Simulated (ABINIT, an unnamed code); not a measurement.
# A GW chain in ABINIT: KSc2F7 (Cmmm), part 2 of 2

How does a plane-wave GW calculation on KSc2F7 (Cmmm) run from the first input to the gap?

ABINIT 10.8.3; PBEsol and many-body steps on it, plane waves. Known limits of the many-body steps: not at the basis limit; coarse k mesh.

So far. Step 2 (Ground state): The gap is indirect, with the least direct gap 0.03 eV higher. Step 3 (Empty states on the mesh, 2×2×4 mesh, 392 bands): On this mesh the gap is 5.867 eV.

### Step 4. Screening, 2×2×4 mesh, 358 bands, screening to 217.7 eV

The RPA dielectric matrix is built and inverted for each q.

This step: RPA screening on PBEsol, plane waves, norm-conserving pseudopotentials.

run.abi reads:

```
acell 3*1.0 Angstrom
rprim 
  3.272067975100 -5.294810533200 0.000000000000
  3.272067975100 5.294810533200 0.000000000000
  0.000000000000 0.000000000000 4.048344840000
ntypat 3
znucl 19 21 9
natom 10
typat 1 2 2 3 3 3 3 3 3 3
xred 
  0.000000000000 0.000000000000 0.000000000000
  0.306578570000 0.693421430000 0.500000000000
  0.693421430000 0.306578570000 0.500000000000
  0.296803150000 0.703196850000 0.000000000000
  0.703196850000 0.296803150000 0.000000000000
  0.333230630000 0.045284620000 0.500000000000
  0.666769370000 0.954715380000 0.500000000000
  0.045284620000 0.333230630000 0.500000000000
  0.954715380000 0.666769370000 0.500000000000
  0.500000000000 0.500000000000 0.500000000000
pp_dirpath "pseudos"
pseudos "K.upf, Sc.upf, F.upf"
ecut 36
ngkpt 2 2 4
nshiftk 1
shiftk 0 0 0
kptopt 1
chksymbreak 0
istwfk *1
occopt 1
irdwfk 1
optdriver 3
nband 358
ecuteps 8
inclvkb 2
awtr 1
symchi 1
indata_prefix "in"
outdata_prefix "out"
tmpdata_prefix "tmp"
```

On the command line:

```console
OMP_NUM_THREADS=1 mpirun -n 4 abinit run.abi > log
```

Numbers of over 12 decimals in the logs are rounded to 6 here.

Log:

```text
.Version 10.8.3 of ABINIT. v10.8.2 released Aug 2026.

 Symmetries : space group Cm m m (# 65); Bravais oC (1-face-center ortho.)
[... echo of the input left out ...]
== DATASET  1 ==================================================================
-   mpi_nproc: 4, omp_nthreads: 1 (-1 if OMP is not activated)

--- !DatasetInfo
iteration_state: {dtset: 1, }
dimensions: {natom: 10, nkpt: 9, mband: 358, nsppol: 1, nspinor: 1, nspden: 1, mpw: 9820, }
cutoff_energies: {ecut:  36.0, pawecutdg:  -1.0, }
electrons: {nelect:   8.00000000E+01, charge:   0.00000000E+00, occopt:   1.00000000E+00, tsmear:   1.00000000E-02, }

 SCREENING: Calculation of the susceptibility and dielectric matrices

 Based on a program developped by R.W. Godby, V. Olevano, G. Onida, and L. Reining.
 Incorporated in ABINIT by V. Olevano, G.-M. Rignanese, and M. Torrent.
.Using double precision arithmetic ; gwpc =  8

[... cell and pseudopotentials left out ...]
--------------------------------------------------------------------------------

 ==== K-mesh for the wavefunctions ====
 Number of points in the irreducible wedge :     9
[... list of points left out ...]
 Together with  8 symmetry operations and time-reversal symmetry
 yields    16 points in the full Brillouin Zone.

 ==== Q-mesh for the screening function ====
 Number of points in the irreducible wedge :     9
[... list of points left out ...]
 Together with  8 symmetry operations and time-reversal symmetry
 yields    16 points in the full Brillouin Zone.

 setmesh: FFT mesh size selected  =    45x   45x   32
          total number of points  =        64800

 vcoul_init : cutoff-mode = AUXILIARY_FUNCTION
 q-points for optical limit:   1
     1)      0.000010    0.000020    0.000030

- screening: taking advantage of time-reversal symmetry
- Maximum band index for partially occupied states nbvw = 40
- Remaining bands to be divided among processors   nbcw = 318
- Number of bands treated by each node ~79

 Number of electrons calculated from density =   80.0000; Expected =   80.0000
 average of density, n =  0.084511
 r_s =    1.4136
 omega_plasma =   28.0422 [eV]

 calculating chi0 at frequencies [eV] :
  1    0.000000E+00    0.000000E+00
  2    0.000000E+00    2.804221E+01

--------------------------------------------------------------------------------
  q-point number  1        q = ( 0.000000, 0.000000, 0.000000) [r.l.u.]
--------------------------------------------------------------------------------
[... chi0 elements left out ...]
 For q-point:  0.000010 0.000020 0.000030
  dielectric constant =   2.3191
  dielectric constant without local fields =   2.5073

  Average fulfillment of the sum rule on Im[epsilon] for q-point    1 :     66.02  [%]
[... wings left out ...]
  q-point number  2        q = ( 0.500000, 0.000000, 0.000000) [r.l.u.]
--------------------------------------------------------------------------------
[... chi0 elements left out ...]
  Average fulfillment of the sum rule on Im[epsilon] for q-point    2 :     70.27  [%]

 [... 7 further q-points ...]
```

Numbers from this step:

- ε∞ with local fields, on this mesh, along the program's q direction: 2.319
- the same without local fields: 2.507
- plasma frequency: 28.04 eV
- plane waves in the screening matrix: 1031

Local fields lower ε∞ by 8 %. On a Γ-centred mesh this coarse the value itself is usually too large, while a short band sum pulls it down.

### Step 5. Self-energy, 2×2×4 mesh, 358 bands, screening to 217.7 eV

The self-energy is evaluated for the states that the input lists, and the levels follow from it, in one-shot runs by the linearised quasiparticle equation.

This step: G0W0 on PBEsol, plane waves, norm-conserving pseudopotentials.

Changes to run.abi since step 4:

```diff
@@ -31,8 +31,17 @@
 irdwfk 1
-optdriver 3
+optdriver 4
 nband 358
+gwcalctyp 0
+ecutsigx 36
+symsigma 1
+nkptgw 2
+kptgw 
+  0.0000000000 0.0000000000 0.0000000000
+  0.5000000000 0.5000000000 0.0000000000
+bdgw 
+  39 42
+  39 42
 ecuteps 8
-inclvkb 2
-awtr 1
-symchi 1
+irdscr 1
+ppmodel 1
 indata_prefix "in"
```

Log:

```text
.Version 10.8.3 of ABINIT. v10.8.2 released Aug 2026.

 Symmetries : space group Cm m m (# 65); Bravais oC (1-face-center ortho.)
[... echo of the input left out ...]
== DATASET  1 ==================================================================
-   mpi_nproc: 4, omp_nthreads: 1 (-1 if OMP is not activated)

--- !DatasetInfo
iteration_state: {dtset: 1, }
dimensions: {natom: 10, nkpt: 9, mband: 358, nsppol: 1, nspinor: 1, nspden: 1, mpw: 9820, }
cutoff_energies: {ecut:  36.0, pawecutdg:  -1.0, }
electrons: {nelect:   8.00000000E+01, charge:   0.00000000E+00, occopt:   1.00000000E+00, tsmear:   1.00000000E-02, }

 SIGMA: Calculation of the GW corrections

 Based on a program developped by R.W. Godby, V. Olevano, G. Onida, and L. Reining.
 Incorporated in ABINIT by V. Olevano, G.-M. Rignanese, and M. Torrent.
.Using double precision arithmetic ; gwpc =  8

[... cell and pseudopotentials left out ...]
--------------------------------------------------------------------------------

 ==== K-mesh for the wavefunctions ====
 Number of points in the irreducible wedge :     9
[... list of points left out ...]
 Together with  8 symmetry operations and time-reversal symmetry
 yields    16 points in the full Brillouin Zone.

 ==== Q-mesh for screening function ====
 Number of points in the irreducible wedge :     9
[... list of points left out ...]
 Together with  8 symmetry operations and time-reversal symmetry
 yields    16 points in the full Brillouin Zone.

 vcoul_init : cutoff-mode = AUXILIARY_FUNCTION
 q-points for optical limit:   1
     1)      0.000010    0.000020    0.000030
 setmesh: FFT mesh size selected  =    60x   60x   45
          total number of points  =       162000

 Number of electrons calculated from density =   80.0000; Expected =   80.0000
 average of density, n =  0.084511
 r_s =    1.4136
 omega_plasma =   28.0422 [eV]

 === KS Band Gaps ===
  >>>> For spin  1
   Minimum direct gap =   5.8924 [eV], located at k-point      :   0.5000  0.5000  0.0000
   Fundamental gap    =   5.8668 [eV], Top of valence bands at :   0.0000  0.0000  0.0000
                                       Bottom of conduction at :   0.5000  0.5000  0.0000
 SIGMA fundamental parameters:
 PLASMON POLE MODEL  1
 number of plane-waves for SigmaX                 9727
 number of plane-waves for SigmaC and W           1031
 number of plane-waves for wavefunctions          9727
 number of bands                                   358
 number of independent spin polarizations            1
 number of spinorial components                      1
 number of k-points in IBZ                           9
 number of q-points in IBZ                           9
 number of symmetry operations                       8
 number of k-points in BZ                           16
 number of q-points in BZ                           16
 number of frequencies for dSigma/dE                 9
 frequency step for dSigma/dE [eV]                0.25
 number of omega for Sigma on real axis              0
 max omega for Sigma on real axis  [eV]           0.00
 zcut for avoiding poles [eV]                     0.10

 EPSILON^-1 parameters (SCR file):
 dimension of the eps^-1 matrix on file           1031
 dimension of the eps^-1 matrix used              1031
 number of plane-waves for wavefunctions          9727
 number of bands                                   358
 number of q-points in IBZ                           9
 number of frequencies                               2
 number of real frequencies                          1
 number of imag frequencies                          1

 matrix elements of self-energy operator (all in [eV])

 Perturbative Calculation

--- !SelfEnergy_ee
iteration_state: {dtset: 1, }
kpoint     : [   0.000,    0.000,    0.000, ]
spin       : 1
KS_gap     :    6.111
QP_gap     :   10.830
Delta_QP_KS:    4.719
data: !SigmaeeData |
     Band     E0 <VxcDFT>   SigX SigC(E0)      Z dSigC/dE  Sig(E)    E-E0       E
       39   0.120 -22.925 -30.393   5.291   0.803  -0.246 -24.672  -1.748  -1.628
       40   0.209 -23.048 -30.401   5.249   0.802  -0.247 -24.736  -1.688  -1.479
       41   6.320 -17.961  -9.492  -4.823   0.831  -0.203 -14.929   3.031   9.351
       42   6.443 -18.346 -10.054  -4.655   0.830  -0.205 -15.329   3.016   9.459

--- !SelfEnergy_ee
iteration_state: {dtset: 1, }
kpoint     : [   0.500,    0.500,    0.000, ]
spin       : 1
KS_gap     :    5.892
QP_gap     :   10.553
Delta_QP_KS:    4.660
data: !SigmaeeData |
     Band     E0 <VxcDFT>   SigX SigC(E0)      Z dSigC/dE  Sig(E)    E-E0       E
       39   0.162 -22.893 -30.275   5.239   0.803  -0.245 -24.615  -1.722  -1.560
       40   0.183 -22.816 -30.341   5.369   0.800  -0.250 -24.540  -1.724  -1.541
       41   6.076 -17.530  -9.351  -4.664   0.835  -0.197 -14.594   2.936   9.012
       42   6.337 -18.004  -9.503  -4.840   0.831  -0.203 -14.962   3.042   9.379

== END DATASET(S) ==============================================================
================================================================================

 -outvars: echo values of variables after computation  --------
           etotal      0.0000000000E+00
            nband         358
             nkpt           9
          spgroup          65
 [... the other variables as echoed above ...]

 Calculation completed.
```

This step gave:

| Item | Value |
| --- | --- |
| G0W0 gap on the points computed | 10.49 eV |
| starting gap on the mesh | 5.867 eV |
| k of the valence top | 0, 0, 0 |
| k of the conduction bottom | 0.5, 0.5, 0 |
| Z at the valence top | 0.802 |
| Z at the conduction bottom | 0.835 |
| least direct G0W0 gap on the computed points | 10.55 eV |

The gap on the mesh goes from 5.87 eV to 10.49 eV, a correction of +4.62 eV.

Limits: finite bands, cutoff and mesh; coarse k mesh. v1 is the top filled band, c1 the lowest empty one. The levels before and after the correction (eV, zero at the valence-band top of each column):

```csv
,conduction bottom,valence top
Kohn-Sham,5.87,0.00
G0W0,10.49,0.00
```

```csv
,level,energy (eV)
Kohn-Sham,Γ v2,-0.090
Kohn-Sham,Γ v1,0.000
Kohn-Sham,Γ c1,6.111
Kohn-Sham,Γ c2,6.234
Kohn-Sham,(0.5 0.5 0) v2,-0.047
Kohn-Sham,(0.5 0.5 0) v1,-0.026
Kohn-Sham,(0.5 0.5 0) c1,5.867
Kohn-Sham,(0.5 0.5 0) c2,6.129
G0W0,Γ v2,-0.149
G0W0,Γ v1,0.000
G0W0,Γ c1,10.830
G0W0,Γ c2,10.938
G0W0,(0.5 0.5 0) v2,-0.081
G0W0,(0.5 0.5 0) v1,-0.062
G0W0,(0.5 0.5 0) c1,10.491
G0W0,(0.5 0.5 0) c2,10.858
```

### Step 7. Summary of results

| Item | Value |
| --- | --- |
| PBEsol gap | 5.87 eV, indirect (only 26 meV under the direct gap) |
| G0W0 gap on the mesh | 10.49 eV |
| GW settings | 2×2×4 mesh, 358 bands, screening to 217.7 eV, Godby-Needs plasmon pole |
| known limits | not at the basis limit; coarse k mesh |

In words: G0W0 moves the gap on the mesh from 5.87 eV to 10.49 eV (+4.62 eV), with Z of 0.80 and 0.83 at the edges. Local fields lower the RPA ε∞ on this mesh from 2.51 to 2.32; a Γ-centred mesh this coarse tends to raise both, most where the direct gap is narrow, while a short band sum lowers them. Only 2 of the mesh's irreducible points were corrected, so a valley elsewhere could overtake. The dearest step here is «screening». Bands and cutoff are finite, so the gap is not at the basis limit. The miss can reach some tenths of an eV and take either sign; the mesh is an error of its own. In the G0W0 run levels were corrected at 2 k points alone, so a gap called «on the mesh» is the least over those, and an edge elsewhere would be missed. The 2×2×4 mesh is coarse for this cell, which bears on the long-range parts of exchange and screening.

[Paths, hosts, dates, memory and timing lines, banners, echoed tables and standing remarks are left out of the program output.]

[Logs are printed without paths, hosts, clocks, repeated set-up lines and the standing remarks that a program may print on its own settings, such as how far it seeks lower states.]

[Runs of the session that timed out or met a known fault of the program may be left out.]

[Hosts, paths, dates, database ids (printed as entryN), source tags and the programs' standing remarks are cut or masked in the printed files.]

[G0W0 gaps are taken among the corrected bands and points alone; a level outside them can change the order at an edge.]

[Where the unnamed code stands beside ABINIT at settings called matched, ABINIT's density can come from a denser mesh and the files from another edition; pairs whose starting gaps differed by over 0.03 eV were left out, so agreement reads better than it is.]
